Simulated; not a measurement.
# GaN (P6_3mc): Na_i (void), q = 0

Aim: the structure, spin and electronic states of Na_i (void) in GaN (P6_3mc) with charge 0. The model is a cell of 72 host atoms with 1 Na put in.

Calculated with an electronic-structure code; plane-wave PAW DFT, r2SCAN; relaxation and single points of a defect supercell.

### Step 1. The starting structure

The cell holds 73 atoms: 36 Ga, 36 N and 1 Na. Cell: a = 9.550 Å, b = 9.550 Å, c = 10.368 Å, α = 90.0°, β = 90.0°, γ = 120.0°. It derives from GaN (space group P6_3mc). Nearest the centre at fractional (0.667, 0.667, 0.094): Na73 at 0.00 Å, N68 at 2.08 Å, Ga70 at 2.08 Å, N60 at 2.08 Å, Ga62 at 2.08 Å, N36 at 2.08 Å, Ga38 at 2.08 Å, N71 at 2.45 Å.

Structure file:

```xyz
73
Lattice="9.5498 0.0000 0.0000 -4.7749 8.2704 0.0000 0.0000 0.0000 10.3677" Properties=species:S:1:pos:R:3 pbc="T T T"
Ga    1.5916    0.9189    2.5873
Ga    0.0000    1.8379    5.1792
N     1.5916    0.9189    4.5405
N     0.0000    1.8379    1.9486
Ga    1.5916    0.9189    7.7711
Ga    0.0000    1.8379   10.3630
N     1.5916    0.9189    9.7243
N     0.0000    1.8379    7.1324
Ga    0.0000    3.6757    2.5873
Ga   -1.5916    4.5947    5.1792
N     0.0000    3.6757    4.5405
N    -1.5916    4.5947    1.9486
Ga    0.0000    3.6757    7.7711
Ga   -1.5916    4.5947   10.3630
N     0.0000    3.6757    9.7243
N    -1.5916    4.5947    7.1324
Ga   -1.5916    6.4325    2.5873
Ga   -3.1833    7.3515    5.1792
N    -1.5916    6.4325    4.5405
N    -3.1833    7.3515    1.9486
Ga   -1.5916    6.4325    7.7711
Ga   -3.1833    7.3515   10.3630
N    -1.5916    6.4325    9.7243
N    -3.1833    7.3515    7.1324
Ga    4.7749    0.9189    2.5873
Ga    3.1833    1.8379    5.1792
N     4.7749    0.9189    4.5405
N     3.1833    1.8379    1.9486
Ga    4.7749    0.9189    7.7711
Ga    3.1833    1.8379   10.3630
N     4.7749    0.9189    9.7243
N     3.1833    1.8379    7.1324
Ga    3.1833    3.6757    2.5873
Ga    1.5916    4.5947    5.1792
N     3.1833    3.6757    4.5405
N     1.5916    4.5947    1.9486
Ga    3.1833    3.6757    7.7711
Ga    1.5916    4.5947   10.3630
N     3.1833    3.6757    9.7243
N     1.5916    4.5947    7.1324
Ga    1.5916    6.4325    2.5873
Ga    0.0000    7.3515    5.1792
N     1.5916    6.4325    4.5405
N     0.0000    7.3515    1.9486
Ga    1.5916    6.4325    7.7711
Ga    0.0000    7.3515   10.3630
N     1.5916    6.4325    9.7243
N     0.0000    7.3515    7.1324
Ga    7.9582    0.9189    2.5873
Ga    6.3665    1.8379    5.1792
N     7.9582    0.9189    4.5405
N     6.3665    1.8379    1.9486
Ga    7.9582    0.9189    7.7711
Ga    6.3665    1.8379   10.3630
N     7.9582    0.9189    9.7243
N     6.3665    1.8379    7.1324
Ga    6.3665    3.6757    2.5873
Ga    4.7749    4.5947    5.1792
N     6.3665    3.6757    4.5405
N     4.7749    4.5947    1.9486
Ga    6.3665    3.6757    7.7711
Ga    4.7749    4.5947   10.3630
N     6.3665    3.6757    9.7243
N     4.7749    4.5947    7.1324
Ga    4.7749    6.4325    2.5873
Ga    3.1833    7.3515    5.1792
N     4.7749    6.4325    4.5405
N     3.1833    7.3515    1.9486
Ga    4.7749    6.4325    7.7711
Ga    3.1833    7.3515   10.3630
N     4.7749    6.4325    9.7243
N     3.1833    7.3515    7.1324
Na    3.1833    5.5136    0.9720
```

The host's dielectric constants go in as inputs: (5.83, 5.83, 6.02) for the electrons alone, (10.10, 10.10, 11.19) with the ions, computed on the host (DFPT, PBEsol, on the r2SCAN cell), and a cell off the functional's own equilibrium shifts the ionic part.

The cell's shortest repeat is 9.5 Å.

The total moment is held at 1 μB.

### Step 2. Geometry, r2SCAN

Random displacements of about 0.05 Å break the site symmetry at the start, so that the relaxation can reach a distorted minimum if there is one. Forces are taken at one point at (¼, ¼, ¼). The electron count is odd, so at least one spin is unpaired; this run locks the moment at 1 μB.

The input, q0_M1.relax/input.yaml:

```yaml
crystal:
  lattice:
    - [9.54981763, 0.0, 0.0]
    - [-4.77490882, 8.27038467, 0.0]
    - [0.0, 0.0, 10.36766323]
  atoms:
    - { symbol: Ga, position: [0.22222222, 0.11111111, 0.24955312] }
    - { symbol: Ga, position: [0.11111111, 0.22222222, 0.49955312] }
    - { symbol: "N", position: [0.22222222, 0.11111111, 0.43794688] }
    - { symbol: "N", position: [0.11111111, 0.22222222, 0.18794688] }
    - { symbol: Ga, position: [0.22222222, 0.11111111, 0.74955312] }
    - { symbol: Ga, position: [0.11111111, 0.22222222, 0.99955312] }
    - { symbol: "N", position: [0.22222222, 0.11111111, 0.93794688] }
    - { symbol: "N", position: [0.11111111, 0.22222222, 0.68794688] }
    - { symbol: Ga, position: [0.22222222, 0.44444444, 0.24955312] }
    - { symbol: Ga, position: [0.11111111, 0.55555556, 0.49955312] }
    - { symbol: "N", position: [0.22222222, 0.44444444, 0.43794688] }
    - { symbol: "N", position: [0.11111111, 0.55555556, 0.18794688] }
    - { symbol: Ga, position: [0.22222222, 0.44444444, 0.74955312] }
    - { symbol: Ga, position: [0.11111111, 0.55555556, 0.99955312] }
    - { symbol: "N", position: [0.22222222, 0.44444444, 0.93794688] }
    - { symbol: "N", position: [0.11111111, 0.55555556, 0.68794688] }
    - { symbol: Ga, position: [0.22222222, 0.77777778, 0.24955312] }
    - { symbol: Ga, position: [0.11111111, 0.88888889, 0.49955312] }
    - { symbol: "N", position: [0.22222222, 0.77777778, 0.43794688] }
    - { symbol: "N", position: [0.11111111, 0.88888889, 0.18794688] }
    - { symbol: Ga, position: [0.22222222, 0.77777778, 0.74955312] }
    - { symbol: Ga, position: [0.11111111, 0.88888889, 0.99955312] }
    - { symbol: "N", position: [0.22222222, 0.77777778, 0.93794688] }
    - { symbol: "N", position: [0.11111111, 0.88888889, 0.68794688] }
    - { symbol: Ga, position: [0.55555556, 0.11111111, 0.24955312] }
    - { symbol: Ga, position: [0.44444444, 0.22222222, 0.49955312] }
    - { symbol: "N", position: [0.55555556, 0.11111111, 0.43794688] }
    - { symbol: "N", position: [0.44444444, 0.22222222, 0.18794688] }
    - { symbol: Ga, position: [0.55555556, 0.11111111, 0.74955312] }
    - { symbol: Ga, position: [0.44444444, 0.22222222, 0.99955312] }
    - { symbol: "N", position: [0.55555556, 0.11111111, 0.93794688] }
    - { symbol: "N", position: [0.44444444, 0.22222222, 0.68794688] }
    - { symbol: Ga, position: [0.55555556, 0.44444444, 0.24955312] }
    - { symbol: Ga, position: [0.44444444, 0.55555556, 0.49955312] }
    - { symbol: "N", position: [0.55555556, 0.44444444, 0.43794688] }
    - { symbol: "N", position: [0.44444444, 0.55555556, 0.18794688] }
    - { symbol: Ga, position: [0.55555556, 0.44444444, 0.74955312] }
    - { symbol: Ga, position: [0.44444444, 0.55555556, 0.99955312] }
    - { symbol: "N", position: [0.55555556, 0.44444444, 0.93794688] }
    - { symbol: "N", position: [0.44444444, 0.55555556, 0.68794688] }
    - { symbol: Ga, position: [0.55555556, 0.77777778, 0.24955312] }
    - { symbol: Ga, position: [0.44444444, 0.88888889, 0.49955312] }
    - { symbol: "N", position: [0.55555556, 0.77777778, 0.43794688] }
    - { symbol: "N", position: [0.44444444, 0.88888889, 0.18794688] }
    - { symbol: Ga, position: [0.55555556, 0.77777778, 0.74955312] }
    - { symbol: Ga, position: [0.44444444, 0.88888889, 0.99955312] }
    - { symbol: "N", position: [0.55555556, 0.77777778, 0.93794688] }
    - { symbol: "N", position: [0.44444444, 0.88888889, 0.68794688] }
    - { symbol: Ga, position: [0.88888889, 0.11111111, 0.24955312] }
    - { symbol: Ga, position: [0.77777778, 0.22222222, 0.49955312] }
    - { symbol: "N", position: [0.88888889, 0.11111111, 0.43794688] }
    - { symbol: "N", position: [0.77777778, 0.22222222, 0.18794688] }
    - { symbol: Ga, position: [0.88888889, 0.11111111, 0.74955312] }
    - { symbol: Ga, position: [0.77777778, 0.22222222, 0.99955312] }
    - { symbol: "N", position: [0.88888889, 0.11111111, 0.93794688] }
    - { symbol: "N", position: [0.77777778, 0.22222222, 0.68794688] }
    - { symbol: Ga, position: [0.88888889, 0.44444444, 0.24955312] }
    - { symbol: Ga, position: [0.77777778, 0.55555556, 0.49955312] }
    - { symbol: "N", position: [0.88888889, 0.44444444, 0.43794688] }
    - { symbol: "N", position: [0.77777778, 0.55555556, 0.18794688] }
    - { symbol: Ga, position: [0.88888889, 0.44444444, 0.74955312] }
    - { symbol: Ga, position: [0.77777778, 0.55555556, 0.99955312] }
    - { symbol: "N", position: [0.88888889, 0.44444444, 0.93794688] }
    - { symbol: "N", position: [0.77777778, 0.55555556, 0.68794688] }
    - { symbol: Ga, position: [0.88888889, 0.77777778, 0.24955312] }
    - { symbol: Ga, position: [0.77777778, 0.88888889, 0.49955312] }
    - { symbol: "N", position: [0.88888889, 0.77777778, 0.43794688] }
    - { symbol: "N", position: [0.77777778, 0.88888889, 0.18794688] }
    - { symbol: Ga, position: [0.88888889, 0.77777778, 0.74955312] }
    - { symbol: Ga, position: [0.77777778, 0.88888889, 0.99955312] }
    - { symbol: "N", position: [0.88888889, 0.77777778, 0.93794688] }
    - { symbol: "N", position: [0.77777778, 0.88888889, 0.68794688] }
    - { symbol: Na, position: [0.666667, 0.666667, 0.09375] }
  host:
    repeats: [3, 3, 2]
    atoms:
      - { symbol: Ga, position: [0.66666667, 0.33333333, 0.49910624] }
      - { symbol: Ga, position: [0.33333333, 0.66666667, 0.99910624] }
      - { symbol: "N", position: [0.66666667, 0.33333333, 0.87589376] }
      - { symbol: "N", position: [0.33333333, 0.66666667, 0.37589376] }
basis:
  ecutwfc: 500
  xc_grid: 2
hamiltonian:
  xc: r2scan
  pseudopotentials: { kind: paw, paw: { folder: soft_1 } }
kpoints:
  mp_grid: { grid: [1, 1, 1], shift: [0.25, 0.25, 0.25] }
magnetization:
  spin_polarized: true
  initial_magnetization: 1
  spin_locking: { lock_magnetization: hard }
scf:
  occupations: { method: fixed }
  max_iter: 80
output:
  forces: true
  charged_corrections:
    epsilon: [5.83, 5.83, 6.02]
    static_epsilon: [10.1, 10.1, 11.19]
    defect_position: [0.666667, 0.666667, 0.09375]
relax:
  f_tol: 0.02
  max_steps: 80
  random_displacement: { amplitude: 0.05, seed: 495 }
checkpoint:
  write: "../q0_M1.relax.run"
  compress: false
  write_wavefunctions: true
  write_every: 100000
```

Started as:

```bash
$ dft run input.yaml --threads 4 --pin off --max-ram 15073MiB --backend cpu --events-out ev --progress --plain --runs-dir out
```

Numbers of over 12 decimals in the logs are rounded to 6 here.

Log:

```text
[... repeated set-up lines and file paths are left out, and long positions are rounded to six places ...]
Warning: This run holds its total moment fixed (magnetization.spin_locking.lock_magnetization: hard) and mixes its density by anderson or broyden (scf.mixing.algorithm, typed or taken by auto). [...]
Engine: dft, aarch64-unknown-linux-gnu
Pseudopotentials: kind: paw
Pseudopotential: Ga, paw, valence charge 13, recommended cutoff 500 eV (meta_gga), soft_1/Ga.paw
Pseudopotential: N, paw, valence charge 5, recommended cutoff 500 eV (meta_gga), soft_1/N.paw
Pseudopotential: Na, paw, valence charge 9, recommended cutoff 500 eV (meta_gga), soft_1/Na.paw
Functional definition: r2SCAN
  parameter k0 = 0.174
  parameter k1 = 0.065
  parameter a1 = 4.9479
  exchange = r2scan_x(k0 = k0, k1 = k1, a1 = a1)
  correlation = r2scan_c
Crystal: 73 atoms, lattice volume = 818.845 Å³
Basis set: ecut = 500 eV, 20899 PW (Γ), exchange–correlation on 144×144×160 points (8 copies of the dense FFT grid, shifted against one another)
Bands: 402, of which v1, the nominal top of the filled ones, is band 329 counted from 1 (328 counted from 0)
Symmetry: 1 space group operations
k-points: 1
Non-local potential: Ga, projectors of the file, l = 0: 2, l = 1: 2, l = 2: 3, l = 3: 1
Non-local potential: N, projectors of the file, l = 0: 2, l = 1: 2, l = 2: 1
Non-local potential: Na, projectors of the file, l = 0: 3, l = 1: 2, l = 2: 1
PAW form: soft (Blöchl's): semilocal exchange-correlation on the pseudo side does not see the compensation charge
PAW frozen core: Ga, regenerated for the run's functional (the file was generated under x = pbe(κ = 0.804, μ = 0.219515), c = pbe(β = 0.066725))
PAW frozen core: N, regenerated for the run's functional (the file was generated under x = pbe(κ = 0.804, μ = 0.219515), c = pbe(β = 0.066725))
PAW frozen core: Na, regenerated for the run's functional (the file was generated under x = pbe(κ = 0.804, μ = 0.219515), c = pbe(β = 0.066725))
PAW one-centre angular grid: Ga, 590 points (default); XC on 160 Gauss nodes
PAW one-centre angular grid: N, 302 points (default); XC on 160 Gauss nodes
PAW one-centre angular grid: Na, 302 points (default); XC on 317 of its mesh's 2451 points in the sphere
Initial density: superposition of atomic densities (chi_scale 0.1, normalization cell, long waves kept (reshape's long-wave potential 0.26 eV rms))
Starting moments: Σ|m| = 1 μB on 73 of 73 sites
Initial wavefunctions: pseudopotential atomic-orbital guess
Functional: x = r2scan, c = r2scan; τ floored in thin density (d = 2e-4 eV/Å³)
SCF iter   1: F=—  HF=-151849.453780 eV  |F-HF|=—  |Δ(HF+E_count)|=         —  Δρ=5.85e-2 (↑5.69e-2 ↓5.85e-2)  dr2=9.18e1  dr2_τ=2.57e0  dr2_m=2.72e-2  M=1.000 μB ∫|m|=1.036 μB  β_m=1.20  ethr=3.10e-3  ⟨swp⟩=4.0  Hψ=2156  notcnv=0  defer=140
preconditioner: auto → Resta (q_TF=auto, 2.630 Å⁻¹)  ε∞=4.4  [insulator: Δε(μ)=0.744 eV  Ē_g=17.925 eV  n_scr=236 (ndim 8)  ℏωp=33.1 eV  f_vac=0.000  ε∞_Penn≈4.4]
spin=Collinear: Resta preconditioning applied to the charge; magnetization (m = ρ↑ − ρ↓) channel mixes plain (no charge-response kernel on spin).
SCF iter   2: F=—  HF=-151834.449034 eV  |F-HF|=—  |Δ(HF+E_count)|=    1.50e1  Δρ=3.70e-2 (↑3.70e-2 ↓3.66e-2)  dr2=3.39e1  dr2_τ=1.29e-1  dr2_m=1.33e-3  M=1.000 μB ∫|m|=1.108 μB  β_m=1.20  ethr=3.10e-3  ⟨swp⟩=2.0  Hψ=1537  notcnv=0  defer=136  κ⁻¹=1.0e0(r=1)
SCF iter   3: F=—  HF=-151831.414672 eV  |F-HF|=—  |Δ(HF+E_count)|=    3.03e0  Δρ=1.67e-2 (↑1.64e-2 ↓1.67e-2)  dr2=5.26e0  dr2_τ=3.05e-2  dr2_m=1.42e-3  M=1.000 μB ∫|m|=1.131 μB  β_m=1.20  ethr=3.10e-3  ⟨swp⟩=3.0  Hψ=1328  notcnv=0  defer=142  κ⁻¹=7.7e-2(r=2)
SCF iter   4: F=—  HF=-151831.336071 eV  |F-HF|=—  |Δ(HF+E_count)|=   7.86e-2  Δρ=9.31e-3 (↑9.31e-3 ↓9.12e-3)  dr2=1.60e0  dr2_τ=1.53e-2  dr2_m=3.31e-4  M=1.000 μB ∫|m|=1.113 μB  β_m=1.20  ethr=8.01e-4  ⟨swp⟩=2.5  Hψ=1107  notcnv=0  defer=142  κ⁻¹=1.0e-2(r=3)
SCF iter   5: F=—  HF=-151831.241865 eV  |F-HF|=—  |Δ(HF+E_count)|=   9.42e-2  Δρ=2.21e-3 (↑2.21e-3 ↓1.92e-3)  dr2=9.89e-2  dr2_τ=5.46e-4  dr2_m=6.54e-4  M=1.000 μB ∫|m|=1.105 μB  β_m=1.20  ethr=2.44e-4  ⟨swp⟩=2.0  Hψ=933  notcnv=0  defer=142  κ⁻¹=2.5e-4(r=4)
SCF iter   6: F=—  HF=-151831.275233 eV  |F-HF|=—  |Δ(HF+E_count)|=   3.34e-2  Δρ=1.77e-3 (↑1.49e-3 ↓1.77e-3)  dr2=4.08e-2  dr2_τ=2.57e-4  dr2_m=3.67e-4  M=1.000 μB ∫|m|=1.123 μB  β_m=1.20  ethr=1.50e-5  ⟨swp⟩=2.0  Hψ=1105  notcnv=0  defer=143  κ⁻¹=2.2e-4(r=5)
SCF iter   7: F=—  HF=-151831.299940 eV  |F-HF|=—  |Δ(HF+E_count)|=   2.47e-2  Δρ=5.20e-4 (↑5.20e-4 ↓4.86e-4)  dr2=4.24e-3  dr2_τ=2.97e-5  dr2_m=5.06e-5  M=1.000 μB ∫|m|=1.123 μB  β_m=1.20  ethr=6.21e-6  ⟨swp⟩=3.0  Hψ=1331  notcnv=0  defer=143  κ⁻¹=3.5e-5(r=6)
SCF iter   8: F=—  HF=-151831.300619 eV  |F-HF|=—  |Δ(HF+E_count)|=   6.79e-4  Δρ=2.03e-4 (↑2.03e-4 ↓1.75e-4)  dr2=1.08e-3  dr2_τ=9.62e-6  dr2_m=9.31e-6  M=1.000 μB ∫|m|=1.116 μB  β_m=1.20  ethr=6.45e-7  ⟨swp⟩=2.0  Hψ=1462  notcnv=0  defer=143  κ⁻¹=1.1e-5(r=7)
SCF iter   9: F=—  HF=-151831.300744 eV  |F-HF|=—  |Δ(HF+E_count)|=   1.25e-4  Δρ=8.42e-5 (↑8.22e-5 ↓8.42e-5)  dr2=1.45e-4  dr2_τ=1.25e-6  dr2_m=3.02e-6  M=1.000 μB ∫|m|=1.117 μB  β_m=1.20  ethr=1.64e-7  ⟨swp⟩=2.0  Hψ=1325  notcnv=0  defer=143  κ⁻¹=2.6e-6(r=8)
[...]
relax step   3: F+E_penalty+E_count = -151834.79678853 eV  Δ(F+E_penalty+E_count) = -7.467e-1 eV  max|allowed force component| = 2.533e-1 eV/Å  Δτ_max = 0.1058 Å  (8 SCF iters, dr2 threshold 1.00e-4 eV, accepted)
relax step   4: F+E_penalty+E_count = -151834.80308213 eV  Δ(F+E_penalty+E_count) = -6.294e-3 eV  max|allowed force component| = 1.292e-1 eV/Å  Δτ_max = 0.0202 Å  (7 SCF iters, dr2 threshold 4.01e-6 eV, accepted)
relax step   5: F+E_penalty+E_count = -151834.80391288 eV  Δ(F+E_penalty+E_count) = -8.308e-4 eV  max|allowed force component| = 3.236e-2 eV/Å  Δτ_max = 0.0135 Å  (7 SCF iters, dr2 threshold 1.04e-6 eV, accepted)
[...]
relax step   6: F+E_penalty+E_count = -151834.80401690 eV  Δ(F+E_penalty+E_count) = -1.040e-4 eV  max|allowed force component| = 6.473e-3 eV/Å  Δτ_max = 0.0028 Å  (7 SCF iters, accepted)
NSCF: frozen V_eff on 1 k-points
the band table was solved once a step of the walk had ended and its energy, with any forces and stress, was formed, with the checks that follow a solve (3012 applications of the Hamiltonian). They found nothing against the state; [...]
iter 1 solved again at ethr=1.38e-12 eV; its pass at ethr=3.10e-3 eV (dr2=9.06e-9 eV) is discarded
SCF iter   1: F=—  HF=-151834.804017 eV  |F-HF|=—  |Δ(HF+E_count)|=         —  Δρ=6.85e-7 (↑6.08e-7 ↓6.85e-7)  dr2=9.03e-9  dr2_τ=8.84e-11  dr2_m=3.78e-10  M=1.000 μB ∫|m|=1.115 μB  β_m=1.20  ethr=1.38e-12  ⟨swp⟩=2.0  Hψ=2886  notcnv=0
SCF iter   2: F=-151834.804017 eV  HF=-151834.804017 eV  |F-HF|=1.30e-8  |Δ(HF+E_count)|=   1.30e-8  Δρ=4.82e-7 (↑4.82e-7 ↓4.56e-7)  dr2=4.96e-9  dr2_τ=4.70e-11  dr2_m=1.60e-11  M=1.000 μB ∫|m|=1.115 μB  ethr=1.37e-12  ⟨swp⟩=2.0  Hψ=1469  notcnv=0
SCF 7 converged in 2 iterations: F = -151834.804017 eV  dr2 = 4.96e-9
NSCF: frozen V_eff on 1 k-points
the band table was solved once a step of the walk had ended and its energy, with any forces and stress, was formed, with the checks that follow a solve (2266 applications of the Hamiltonian). They found nothing against the state; [...]
SCF converged after 2 iterations
Stability not checked: this state was not tested for a lower state beside it, because the mixer in use, unlike msr1, does not test its closes by its own steps (another_mixer; see scf.mixing.algorithm and scf.lower_state_search)
Magnetization: 1.0000 μB (329.0000 up, 328.0000 down)
Absolute magnetization: 1.0755 μB (∫|ρ↑−ρ↓|, with the PAW one-centre terms)
Spin contamination: 0.0003 ħ² per cell (⟨S²⟩ above its minimum at these occupations)
Per-site moments (μB) at R_I (Å): [(0.00147571, 0.799627), (0.00124236, 0.800250), (0.013568, 0.800250), [... 70 left out ...]
Free energy (F): -151834.804017 eV
Harris-Foulkes:  -151834.804017 eV  (|F-HF|=1.30e-8)
Internal energy: -151834.804017 eV  (E = F + TS)
E sigma→0 (E₀):  -151834.804017 eV
Fermi energy:    13.388211 (↑ 13.388211, ↓ 9.323050) eV
--- Per-component energies (eV) ---
  E_band       = -606.796414
  E_kinetic    = 8790.282432
  E_local      = -51865.302657  (includes V_loc(G=0)·N_el)
  E_nonlocal   = -1629.585468
  E_hartree    = 32649.255518
  E_xc         = -4216.089799
  E_vxc        = -5107.349037  (∫ρ·V_xc dr)
  E_paw        = -77381.043053  (= ΣΔE_a)
  E_vpaw       = -16372.926365  (= ΣTr[D̂ρ^β])
  E_aug_tail   = 0.000858  (compensation charges beyond the density's cutoff)
  E_vtau       = 279.572711  (kinetic-family band-sum trace: ∫τ·v_τ [+ j·A + Jᵃ·Aᵃ] dr)
  E_ewald      = -58157.720894
  E_core_change = -24.600952  (= ΣΔE_core)
  E_smearing   = -0.000000  (= −TS)
  E_closure    = 0.000000  (closes the sum)
  Σ components = -151834.804017   (vs F -151834.804017, Δ=0.00e0)
--- Forces (eV/Å), atoms counted from 1 ---
  atom   1  Ga    -0.00008103     0.00055541     0.00189518
  atom   2  Ga    -0.00022996     0.00005296     0.00092169
  [... 33 atoms left out ...]
  atom  36  N     -0.00451116    -0.00305609     0.00327034
  [... 1 atom left out ...]
  atom  38  Ga    -0.00038598     0.00150667     0.00249394
  [... 2 atoms left out ...]
  atom  41  Ga     0.00191008    -0.00398135     0.00181688
  [... 18 atoms left out ...]
  atom  60  N     -0.00312247     0.00023137    -0.00092931
  [... 1 atom left out ...]
  atom  62  Ga    -0.00077060     0.00289357     0.00060522
  [... 2 atoms left out ...]
  atom  65  Ga    -0.00025151    -0.00086916     0.00352387
  [... 2 atoms left out ...]
  atom  68  N     -0.00049374    -0.00647272    -0.00296323
  [... 1 atom left out ...]
  atom  70  Ga     0.00131973     0.00523448    -0.00415004
  atom  71  N      0.00184159    -0.00052941     0.00080556
  [... 1 atom left out ...]
  atom  73  Na     0.00357111    -0.00010189     0.00181538
  max |Σ_I F_I| component: 5.49e-3 eV/Å
--- Band table (eV) ---
  k-point 0 ↑: bands = ["-43.8249", "-14.4364", "-14.4350", "-14.3700", [... 394 left out ...] "18.9109", "18.9795", "19.0960", "19.2626"]
  k-point 0 ↓: bands = ["-43.8245", "-14.4352", "-14.4342", "-14.3691", [... 394 left out ...] "18.9452", "19.0180", "19.1324", "19.2960"]
--- Relaxed structure (6 steps of the walk, 6 accepted, 0 SCFs on fresh bases) ---
  F+E_penalty+E_count = -151834.80401690 eV   max|allowed force component| = 6.473e-3 eV/Å
  atoms:
    - { symbol: Ga, position: [0.222942, 0.111893, 0.250068] }
    - { symbol: Ga, position: [0.112062, 0.222770, 0.498099] }
    [... 33 atoms left out ...]
    - { symbol: N, position: [0.441055, 0.554479, 0.187607] }
    [... 1 atom left out ...]
    - { symbol: Ga, position: [0.423521, 0.545745, 0.989960] }
    [... 2 atoms left out ...]
    - { symbol: Ga, position: [0.552335, 0.782553, 0.255227] }
    [... 18 atoms left out ...]
    - { symbol: N, position: [0.780367, 0.554577, 0.187626] }
    [... 1 atom left out ...]
    - { symbol: Ga, position: [0.789159, 0.545913, 0.989958] }
    [... 2 atoms left out ...]
    - { symbol: Ga, position: [0.897532, 0.782540, 0.255236] }
    [... 2 atoms left out ...]
    - { symbol: N, position: [0.780448, 0.893777, 0.187560] }
    [... 1 atom left out ...]
    - { symbol: Ga, position: [0.789151, 0.911215, 0.989915] }
    - { symbol: N, position: [0.887517, 0.777562, 0.939508] }
    [... 1 atom left out ...]
    - { symbol: Na, position: [0.667268, 0.667525, 0.090415] }
```

Elapsed: 6.8 min, on 4 threads of Arm Neoverse V2, shared host; peak memory 5 GiB; 27 min of CPU time.

[end of part 1 of 2]

[Logs are printed without paths, hosts, clocks, repeated set-up lines and the standing remarks that a program may print on its own settings, such as how far it seeks lower states.]

[Hosts, paths, dates, database ids (printed as entryN), source tags and the programs' standing remarks are cut or masked in the printed files.]

[A defect's name tells the site on which it was built; relaxed atoms can leave that site.]

[For some hosts the program warned that the k-mesh of the response run may be too coarse for force constants and the static dielectric constant; such warnings are not shown here.]
